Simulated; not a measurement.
# AlNi (Pm-3m): free strain along [001] against strain, fitted and tested on a withheld row

The database entry behind the starting cell differs from later determinations by our own check (about 0.2 % short), so it need not match the best structure at ambient conditions.

System: AlNi (Pm-3m), 1 Al and 1 Ni in the cell. From the study “AlNi (Pm-3m): modes against uniaxial strain along [110]”.

Method: DFT LDA, scalar-relativistic, plane waves, PAW; PAW set soft_1. Settings shared by all rows: cutoff 420 eV. The runs are without spin polarisation, although the cell has an odd electron count. The PAW files were made for PBE; the program adapts parts of them to the functional of the run, but their partial waves stay those of PBE, an approximation that was not tested in this session. Only the zone centre was solved, so an instability at another wavevector cannot show here.

Stress is positive in compression; energies are extrapolated to zero smearing, and E0 is that at rest; the edges not held and the atoms are relaxed in each cell; all runs use 16×16×16 k points and Methfessel-Paxton smearing of 0.2 eV.

Computed values, one withheld:

```
strain (%)  free strain along [001] (%)
        -4                        3.507
        -3                        2.455
        -2                            ?
        -1                        0.675
         0                        0.000
         1                       -0.590
         2                       -1.165
         3                       -1.762
         4                       -2.377
```

**Question.** Fit the rows given and predict the free strain along [001] at strain = -2 %.

**Law.** A free edge answers a strain in proportion at first, so a cubic holds the ratio and its change. In symbols, y = c0 + c1 x + c2 x² + c3 x³, both in %, with free strain along [001] in %.

**Fit.** Least squares on 8 rows gives c0 = 0.013615, c1 = -0.64322, c2 = 0.035135 and c3 = -0.0058819.

```
strain (%)  computed      fit  computed − fit
        -4     3.507   3.5251         -0.0181
        -3     2.455   2.4183          0.0367
        -1     0.675   0.6979         -0.0229
         0     0.000   0.0136         -0.0136
         1    -0.590  -0.6004          0.0104
         2    -1.165  -1.1793          0.0143
         3    -1.762  -1.7586         -0.0034
         4    -2.377  -2.3735         -0.0035
```

At zero strain the ratio is −c1 = 0.643, the Poisson ratio for this pair of directions.

**Prediction.** At strain = -2 % the law predicts 1.4877 %. The computed value is 1.503 %, 0.0153 above the prediction (1.0 % of it). The row lies between fitted rows, so this is an interpolation. The miss is about equal to the rms residual of the fit, 0.0184.

Measured cost of this study's runs, whether or not they are used above (LDA, AlNi, 2 atoms, cutoff 420 eV), all on 4 threads of Intel Xeon Platinum 8375C at 2.90GHz (Ice Lake), shared host:

| run | k-mesh | runs | wall time |
| --- | --- | --- | --- |
| cell relaxation | 8×8×8 | 1 | 2.1 s |
| cell relaxation | 14×14×14 | 1 | 4.6 s |
| cell relaxation | 16×16×16 | 9 | 5 to 32 s each |
| DFPT phonons | 16×16×16 | 9 | 13 to 51 s each |

[Logs are printed without paths, hosts, clocks, repeated set-up lines and the standing remarks that a program may print on its own settings, such as how far it seeks lower states.]

[Hosts, paths, dates, database ids (printed as entryN), source tags and the programs' standing remarks are cut or masked in the printed files.]
